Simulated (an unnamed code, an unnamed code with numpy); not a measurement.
# BN: band edges against volume, part 3 of 3

How do the gap and the masses of BN follow its volume? The cell was relaxed beforehand at this level; its volume lies 0.7 % under that of the starting entry.

unnamed code; DFT r2SCAN, scalar-relativistic, plane waves, PAW; PAW set soft_1.

So far, gap (eV): step 4 (band edges, V/V0 = 1) 4.24; step 8 (cell volume +2.0 %) 4.33; step 10 (cell volume -4.0 %) 4.03; step 12 (cell volume +4.0 %) 4.41; step 14 (cell volume -6.0 %) 3.92.

**15. Cell, V/V0 = 1.06**

The cell differs from the one that the last finished run ended in (a 3.928 → 4.177 Å, b 2.495 → 2.548 Å, c 3.510 → 3.769 Å, α 79.7 → 80.3°, β 38.7 → 37.0°, γ 61.6 → 62.8°).

Input file input.yaml:

```yaml
crystal:
  lattice:
    - [0.0, 3.5470278606, 2.2062207037]
    - [1.2749553882, 0.0, 2.2062207037]
    - [1.2749553882, 3.5470278606, 0.0]
  atoms:
    - { symbol: B, position: [7.59567e-05, 7.59567e-05, 0.9999240433] }
    - { symbol: "N", position: [0.6666240433, 0.6666240433, 0.3333759567] }
kpoints:
  mp_grid: { grid: [8, 8, 8] }
hamiltonian:
  xc: r2scan
  pseudopotentials: { kind: paw, paw: { folder: soft_1 } }
scf:
  occupations: { method: gaussian, width: 0.02 }
output:
  forces: true
  stress: true
  eigenvalues: true
basis:
  ecutwfc: 600.0
relax:
  adjacent_minimum: "off"
  f_tol: 0.001
  max_steps: 60
  cell: { stress_tol: 0.02, fix: [volume] }
```

Launch:

```sh
dft run input.yaml --threads 4 --pin off --max-ram 9216MiB --backend cpu --events-out ev --progress --plain --runs-dir out
```

Numbers of over 12 decimals in the logs are rounded to 6 here.

Output:

```text
[...]
Crystal: 2 atoms, lattice volume = 19.954 Å³
Basis set: ecut = 600 eV, 671 PW (Γ), exchange–correlation on 144×96×128 points (64 copies of the dense FFT grid, shifted against one another)
Bands: 8, of which v1, the nominal top of the filled ones, is band 4 counted from 1 (3 counted from 0)
Symmetry: 4 space group operations
[...]
k-points: 95 of 512 (time reversal used)
[...]
--- Band table (eV; the first three rows and the last of 95) ---
[...]
--- Relaxed structure (5 steps of the walk, 5 accepted, 1 SCFs on fresh bases) ---
[...]
cell:  # Å, volume = 19.9544 Å³
    - [0.0, 3.681889, 2.165875]
    - [1.251136, 0.0, 2.165875]
    - [1.251136, 3.681889, 0.0]
  atoms:
    - { symbol: B, position: [5.1621732420341105e-5, 5.1621732420341105e-5, 0.999948] }
    - { symbol: N, position: [0.666648, 0.666648, 0.333352] }
[key lines of the parts left out:]
SCF converged after 5 iterations
Free energy (F): -544.126683 eV
Fermi energy:    5.781074 eV
P = ⅓ Tr σ = -0.7397 GPa (-7.397 kbar)
```

Run time: 13 s. Hardware: 4 threads of Arm Neoverse V1, shared host; peak memory 0.45 GiB.

The pressure is -0.74 GPa.

**16. Band edges, V/V0 = 1.06**

Input file input.yaml:

```yaml
crystal:
  lattice:
    - [0.0, 3.6818889175, 2.1658752761]
    - [1.2511357065, 0.0, 2.1658752761]
    - [1.2511357065, 3.6818889175, 0.0]
  atoms:
    - { symbol: B, position: [5.16217e-05, 5.16217e-05, 0.9999483783] }
    - { symbol: "N", position: [0.6666483783, 0.6666483783, 0.3333516217] }
kpoints:
  mp_grid: { grid: [8, 8, 8] }
hamiltonian:
  xc: r2scan
  pseudopotentials: { kind: paw, paw: { folder: soft_1 } }
scf:
  occupations: { method: gaussian, width: 0.01 }
  n_extra_bands: 8
output:
  eigenvalues: true
  eigenstates:
    kpoints:
      - [0.0, 0.5, 0.5]
      - [0.0, 0.501592995, 0.501592995]
      - [0.004687927, 0.5, 0.504687927]
      - [0.002757678, 0.502757678, 0.5]
      - [0.003314865, 0.501126418, 0.504441283]
      - [-0.003314865, 0.501126418, 0.497811553]
      - [0.001949973, 0.503076391, 0.501126418]
      - [-0.001949973, 0.499176445, 0.501126418]
      [... 98 more points cut here ...]
basis:
  ecutwfc: 600.0
checkpoint:
  read: start.run
  write: ck
  compress: false
  write_wavefunctions: false
  write_every: 100000
```

Output:

```text
[...]
Crystal: 2 atoms, lattice volume = 19.954 Å³
Basis set: ecut = 600 eV, 647 PW (Γ), exchange–correlation on 144×80×128 points (64 copies of the dense FFT grid, shifted against one another)
Bands: 12, of which v1, the nominal top of the filled ones, is band 4 counted from 1 (3 counted from 0)
Symmetry: 4 space group operations
[...]
k-points: 95 of 512 (time reversal used)
[...]
Fermi energy:    5.781050 eV
[...]
--- Band table (eV; the first three rows and the last of 95) ---
  k-point 0: bands = [-15.2896, -1.2870, 2.1088, 2.1091, 8.4718, 15.8894, 15.9342, 17.5814, ... 4 higher]
  k-point 1: bands = [-14.9708, -0.9417, 0.8508, 1.5429, 9.1489, 15.7448, 16.4789, 17.2592, ... 4 higher]
  k-point 2: bands = [-14.0639, -1.8485, 0.0742, 0.4230, 10.8015, 13.8451, 15.4404, 20.6277, ... 4 higher]
  k-point 94: bands = [-12.0726, -5.8547, -0.8106, 2.8989, 9.7647, 13.5928, 16.1657, 17.6224, ... 4 higher]
[key lines of the parts left out:]
SCF converged after 2 iterations
Free energy (F): -544.126683 eV
```

It took 3.1 s on 4 threads; peak memory 0.38 GiB.

Principal masses from central differences at 0.008 and 0.03 1/Å; none where several bands meet, where no mass tensor could be fitted or where the gap at the point is too small for a parabola. Band extrema:

```
      band             point   k1      k2       k3  valleys in the zone  degeneracy  E - E_VBM (eV)  direct gap there (eV)  m1 (m_e)  m2 (m_e)  m3 (m_e)  DOS mass of one valley (m_e)  conductivity mass (m_e)  non-parabolicity (1/eV)
conduction                 T    0     0.5      0.5                    1           1           4.493                   5.87     0.229      0.87      2.59                         0.803                    0.509                        -
   valence  (0.5,0.35,-0.15)  0.5  0.3493  -0.1507                    2           1               0                  5.547     0.663     0.713      3.87                          1.22                    0.947                        -
```

The gap is 4.493 eV, +257 meV against the first member of the series.

**17. Cell, V/V0 = 0.91**

The cell differs from the one that the last finished run ended in (a 4.272 → 3.970 Å, b 2.501 → 2.422 Å, c 3.889 → 3.582 Å, α 80.7 → 80.3°, β 35.3 → 37.0°, γ 64.0 → 62.8°).

input.yaml, the sections that differ from step 16:

```yaml
crystal:
  lattice:
    - [0.0, 3.3711373093, 2.0968182995]
    - [1.2117327086, 0.0, 2.0968182995]
    - [1.2117327086, 3.3711373093, 0.0]
  atoms:
    - { symbol: B, position: [7.59567e-05, 7.59567e-05, 0.9999240433] }
    - { symbol: "N", position: [0.6666240433, 0.6666240433, 0.3333759567] }
scf:
  occupations: { method: gaussian, width: 0.02 }
output:
  forces: true
  stress: true
  eigenvalues: true
relax:
  adjacent_minimum: "off"
  f_tol: 0.001
  max_steps: 60
  cell: { stress_tol: 0.02, fix: [volume] }
# kpoints, hamiltonian, basis: as in step 16
# checkpoint: removed
```

Output:

```text
[...]
Crystal: 2 atoms, lattice volume = 17.131 Å³
Basis set: ecut = 600 eV, 561 PW (Γ), exchange–correlation on 128×80×120 points (64 copies of the dense FFT grid, shifted against one another)
Bands: 8, of which v1, the nominal top of the filled ones, is band 4 counted from 1 (3 counted from 0)
Symmetry: 4 space group operations
[...]
k-points: 95 of 512 (time reversal used)
[...]
P = ⅓ Tr σ = 3.1739 GPa (31.739 kbar)
--- Band table (eV; the first three rows and the last of 95) ---
[...]
--- Relaxed structure (6 steps of the walk, 6 accepted, 2 SCFs on fresh bases) ---
[...]
cell:  # Å, volume = 17.1307 Å³
    - [0.0, 3.183595, 2.156408]
    - [1.247658, 0.0, 2.156408]
    - [1.247658, 3.183595, 0.0]
  atoms:
    - { symbol: B, position: [0.000149266, 0.000149266, 0.999851] }
    - { symbol: N, position: [0.666551, 0.666551, 0.333449] }
[key lines of the parts left out:]
SCF converged after 3 iterations
Free energy (F): -544.115942 eV
Fermi energy:    7.221423 eV
```

Wall time 15 s (4 threads); peak memory 0.4 GiB.

The pressure is 3.17 GPa.

**18. Band edges, V/V0 = 0.91**

Input file input.yaml:

```yaml
crystal:
  lattice:
    - [0.0, 3.1835945392, 2.156407776]
    - [1.2476576419, 0.0, 2.156407776]
    - [1.2476576419, 3.1835945392, 0.0]
  atoms:
    - { symbol: B, position: [0.0001492659, 0.0001492659, 0.9998507341] }
    - { symbol: "N", position: [0.6665507341, 0.6665507341, 0.3334492659] }
kpoints:
  mp_grid: { grid: [8, 8, 8] }
hamiltonian:
  xc: r2scan
  pseudopotentials: { kind: paw, paw: { folder: soft_1 } }
scf:
  occupations: { method: gaussian, width: 0.01 }
  n_extra_bands: 8
output:
  eigenvalues: true
  eigenstates:
    kpoints:
      - [0.0, 0.5, 0.5]
      - [0.0, 0.501588567, 0.501588567]
      - [0.004053478, 0.5, 0.504053478]
      - [0.002745624, 0.502745624, 0.5]
      - [0.002866242, 0.501123287, 0.503989529]
      - [-0.002866242, 0.501123287, 0.498257044]
      - [0.001941449, 0.503064736, 0.501123287]
      - [-0.001941449, 0.499181837, 0.501123287]
      [... 98 more points cut here ...]
basis:
  ecutwfc: 600.0
checkpoint:
  read: start.run
  write: ck
  compress: false
  write_wavefunctions: false
  write_every: 100000
```

Output:

```text
[...]
Crystal: 2 atoms, lattice volume = 17.131 Å³
Basis set: ecut = 600 eV, 553 PW (Γ), exchange–correlation on 128×80×120 points (64 copies of the dense FFT grid, shifted against one another)
Bands: 12, of which v1, the nominal top of the filled ones, is band 4 counted from 1 (3 counted from 0)
Symmetry: 4 space group operations
[...]
k-points: 95 of 512 (time reversal used)
[...]
Fermi energy:    7.221395 eV
[...]
--- Band table (eV; the first three rows and the last of 95) ---
  k-point 0: bands = [-13.9216, 0.9848, 3.7009, 3.7079, 10.9591, 17.5163, 17.6629, 19.6445, ... 4 higher]
  k-point 1: bands = [-13.5873, 1.2408, 2.4474, 3.1306, 11.7166, 17.4763, 18.3649, 18.9325, ... 4 higher]
  k-point 2: bands = [-12.6369, -0.2778, 1.9953, 2.0549, 13.2564, 15.6560, 17.3611, 22.3268, ... 4 higher]
  k-point 94: bands = [-10.6051, -4.4593, 0.7599, 4.9399, 12.1534, 15.3428, 18.4059, 20.3648, ... 4 higher]
[key lines of the parts left out:]
SCF converged after 2 iterations
Free energy (F): -544.115942 eV
```

The job ended after 2.7 s (4 threads; peak memory 0.35 GiB).

Principal masses from central differences at 0.008 and 0.03 1/Å; none where several bands meet, where no mass tensor could be fitted or where the gap at the point is too small for a parabola. Band extrema:

```
      band             point   k1      k2       k3  valleys in the zone  degeneracy  E - E_VBM (eV)  direct gap there (eV)  m1 (m_e)  m2 (m_e)  m3 (m_e)  DOS mass of one valley (m_e)  conductivity mass (m_e)  non-parabolicity (1/eV)
conduction                 T    0     0.5      0.5                    1           1            3.74                  5.782      0.21     0.685       2.1                         0.671                    0.447                        -
   valence  (0.5,0.37,-0.13)  0.5  0.3706  -0.1294                    2           1               0                   5.87     0.663      0.87      1.57                         0.967                    0.911                        -
```

The gap is 3.740 eV, -496 meV against the first member of the series.

**19. Cell, V/V0 = 0.88**

The cell differs from the one that the last finished run ended in (a 3.845 → 3.926 Å, b 2.491 → 2.395 Å, c 3.419 → 3.542 Å, α 79.5 → 80.3°, β 39.6 → 37.0°, γ 61.0 → 62.8°).

input.yaml, the sections that differ from step 18:

```yaml
crystal:
  lattice:
    - [0.0, 3.3336771275, 2.0735183898]
    - [1.1982678973, 0.0, 2.0735183898]
    - [1.1982678973, 3.3336771275, 0.0]
  atoms:
    - { symbol: B, position: [7.59567e-05, 7.59567e-05, 0.9999240433] }
    - { symbol: "N", position: [0.6666240433, 0.6666240433, 0.3333759567] }
scf:
  occupations: { method: gaussian, width: 0.02 }
output:
  forces: true
  stress: true
  eigenvalues: true
relax:
  adjacent_minimum: "off"
  f_tol: 0.001
  max_steps: 60
  cell: { stress_tol: 0.02, fix: [volume] }
# kpoints, hamiltonian, basis: as in step 18
# checkpoint: removed
```

Output:

```text
[...]
Crystal: 2 atoms, lattice volume = 16.566 Å³
Basis set: ecut = 600 eV, 545 PW (Γ), exchange–correlation on 128×80×120 points (64 copies of the dense FFT grid, shifted against one another)
Bands: 8, of which v1, the nominal top of the filled ones, is band 4 counted from 1 (3 counted from 0)
Symmetry: 4 space group operations
[...]
k-points: 95 of 512 (time reversal used)
[...]
--- Band table (eV; the first three rows and the last of 95) ---
[...]
--- Relaxed structure (6 steps of the walk, 6 accepted, 2 SCFs on fresh bases) ---
[...]
cell:  # Å, volume = 16.5659 Å³
    - [0, 3.088423, 2.152302]
    - [1.246078, -4.426585916660828e-18, 2.152302]
    - [1.246078, 3.088423, -7.116796405509165e-18]
  atoms:
    - { symbol: B, position: [0.000188048, 0.000188048, 0.999812] }
    - { symbol: N, position: [0.666512, 0.666512, 0.333488] }
[key lines of the parts left out:]
SCF converged after 4 iterations
Free energy (F): -544.101418 eV
Fermi energy:    7.574030 eV
P = ⅓ Tr σ = 5.1665 GPa (51.665 kbar)
```

Wall time 14 s (4 threads); peak memory 0.4 GiB; 52 s of CPU time.

The pressure is 5.17 GPa.

**20. Band edges, V/V0 = 0.88**

Input file input.yaml:

```yaml
crystal:
  lattice:
    - [0.0, 3.088423014, 2.1523022839]
    - [1.2460782183, 0.0, 2.1523022839]
    - [1.2460782183, 3.088423014, 0.0]
  atoms:
    - { symbol: B, position: [0.0001880482, 0.0001880482, 0.9998119518] }
    - { symbol: "N", position: [0.6665119518, 0.6665119518, 0.3334880482] }
kpoints:
  mp_grid: { grid: [8, 8, 8] }
hamiltonian:
  xc: r2scan
  pseudopotentials: { kind: paw, paw: { folder: soft_1 } }
scf:
  occupations: { method: gaussian, width: 0.01 }
  n_extra_bands: 8
output:
  eigenvalues: true
  eigenstates:
    kpoints:
      - [0.0, 0.5, 0.5]
      - [0.0, 0.501586556, 0.501586556]
      - [0.003932302, 0.5, 0.503932302]
      - [0.002740396, 0.502740396, 0.5]
      - [0.002780558, 0.501121865, 0.503902422]
      - [-0.002780558, 0.501121865, 0.498341307]
      - [0.001937753, 0.503059617, 0.501121865]
      - [-0.001937753, 0.499184112, 0.501121865]
      [... 98 more points cut here ...]
basis:
  ecutwfc: 600.0
checkpoint:
  read: start.run
  write: ck
  compress: false
  write_wavefunctions: false
  write_every: 100000
```

Output:

```text
[...]
Crystal: 2 atoms, lattice volume = 16.566 Å³
Basis set: ecut = 600 eV, 533 PW (Γ), exchange–correlation on 128×80×108 points (64 copies of the dense FFT grid, shifted against one another)
Bands: 12, of which v1, the nominal top of the filled ones, is band 4 counted from 1 (3 counted from 0)
Symmetry: 4 space group operations
[...]
k-points: 95 of 512 (time reversal used)
[...]
Fermi energy:    7.574001 eV
[...]
--- Band table (eV; the first three rows and the last of 95) ---
  k-point 0: bands = [-13.6233, 1.5561, 4.0863, 4.0964, 11.6106, 17.9201, 18.1030, 20.1311, ... 4 higher]
  k-point 1: bands = [-13.2836, 1.7853, 2.8361, 3.5140, 12.3863, 17.9120, 18.8085, 19.3556, ... 4 higher]
  k-point 2: bands = [-12.3178, 0.0987, 2.3752, 2.5418, 13.8507, 16.1174, 17.8602, 22.7611, ... 4 higher]
  k-point 94: bands = [-10.2697, -4.1479, 1.1350, 5.4566, 12.7541, 15.8069, 18.9909, 21.0859, ... 4 higher]
[key lines of the parts left out:]
SCF converged after 2 iterations
Free energy (F): -544.101418 eV
```

Elapsed: 2.6 s, on 4 threads; peak memory 0.34 GiB.

Principal masses from central differences at 0.008 and 0.03 1/Å; none where several bands meet, where no mass tensor could be fitted or where the gap at the point is too small for a parabola. Band extrema:

```
      band               point   k1     k2      k3  valleys in the zone  degeneracy  E - E_VBM (eV)  direct gap there (eV)  m1 (m_e)  m2 (m_e)  m3 (m_e)  DOS mass of one valley (m_e)  conductivity mass (m_e)  non-parabolicity (1/eV)
conduction                   T    0    0.5     0.5                    1           1            3.54                  5.789      0.21     0.665      2.09                         0.662                    0.444                        -
   valence  (-0.5,-0.62,-0.12)  0.5  0.377  -0.123                    2           1               0                  5.984     0.663     0.936      1.33                         0.937                    0.901                        -
```

The gap is 3.540 eV, -697 meV against the first member of the series.

**21. The series**

This step: DFT r2SCAN, scalar-relativistic, plane waves, PAW; PAW set soft_1 (unnamed code with numpy post-processing).

Volume imposed, shape and ions relaxed. Series, by row:

```
V/V0  strain of the first free axis  strain of the second free axis  pressure (GPa)  volume (Å³/atom)  gap (eV)                 VBM  CBM  electron conductivity mass (m_e)  hole conductivity mass (m_e)
0.88                              -                               -            5.17             8.283      3.54  (-0.5,-0.62,-0.12)    T                             0.444                         0.901
0.91                              -                               -            3.17             8.565      3.74    (0.5,0.37,-0.13)    T                             0.447                         0.911
0.94                              -                               -            1.74             8.848     3.922    (0.5,0.36,-0.14)    T                             0.459                          0.92
0.96                              -                               -            1.01             9.036     4.034    (0.5,0.36,-0.14)    T                             0.467                         0.925
0.98                              -                               -            0.44             9.224     4.138    (0.5,0.36,-0.14)    T                             0.475                          0.93
   1                              -                               -           -0.01             9.412     4.236    (0.5,0.36,-0.14)    T                             0.473                         0.934
1.02                              -                               -           -0.34             9.601     4.328  (-0.5,-0.65,-0.15)    T                             0.492                         0.939
1.04                              -                               -           -0.57             9.789     4.414    (0.5,0.35,-0.15)    T                             0.502                         0.942
1.06                              -                               -           -0.74             9.977     4.493    (0.5,0.35,-0.15)    T                             0.509                         0.947
```

**22. Results**

```json
{
 "V/V0 = 0.88": "gap 3.540 eV, electron conductivity mass 0.444 mₑ, pressure 5.2 GPa",
 "V/V0 = 0.91": "gap 3.740 eV, electron conductivity mass 0.447 mₑ, pressure 3.2 GPa",
 "V/V0 = 0.94": "gap 3.922 eV, electron conductivity mass 0.459 mₑ, pressure 1.7 GPa",
 "V/V0 = 0.96": "gap 4.034 eV, electron conductivity mass 0.467 mₑ, pressure 1.0 GPa",
 "V/V0 = 0.98": "gap 4.138 eV, electron conductivity mass 0.475 mₑ, pressure 0.4 GPa",
 "V/V0 = 1": "gap 4.236 eV, electron conductivity mass 0.473 mₑ, pressure 0.0 GPa",
 "V/V0 = 1.02": "gap 4.328 eV, electron conductivity mass 0.492 mₑ, pressure -0.3 GPa",
 "V/V0 = 1.04": "gap 4.414 eV, electron conductivity mass 0.502 mₑ, pressure -0.6 GPa",
 "V/V0 = 1.06": "gap 4.493 eV, electron conductivity mass 0.509 mₑ, pressure -0.7 GPa"
}
```

What this shows: A parabola through the 5 volumes nearest rest with the conduction minimum at T gives dE_g/dlnV = 4.73 eV at V/V0 = 1, and the pressures give a bulk modulus of 20 GPa there, so the gap moves by -243 meV/GPa. The structure type is kept, and no dislocations or phase changes relieve the strain. Masses in the series are curvatures where the edge is a single band and thermal averages where it is degenerate or crowded, so they are not all alike in kind. Semilocal functionals usually give gaps that are too small, and light masses that are too light along with them. The PAW files were made for PBE, whichever functional acts on the valence electrons.

[Launcher and loader lines and one remark on files are left out of these logs.]

[Logs are printed without paths, hosts, clocks, repeated set-up lines and the standing remarks that a program may print on its own settings, such as how far it seeks lower states.]

[Hosts, paths, dates, database ids (printed as entryN), source tags and the programs' standing remarks are cut or masked in the printed files.]
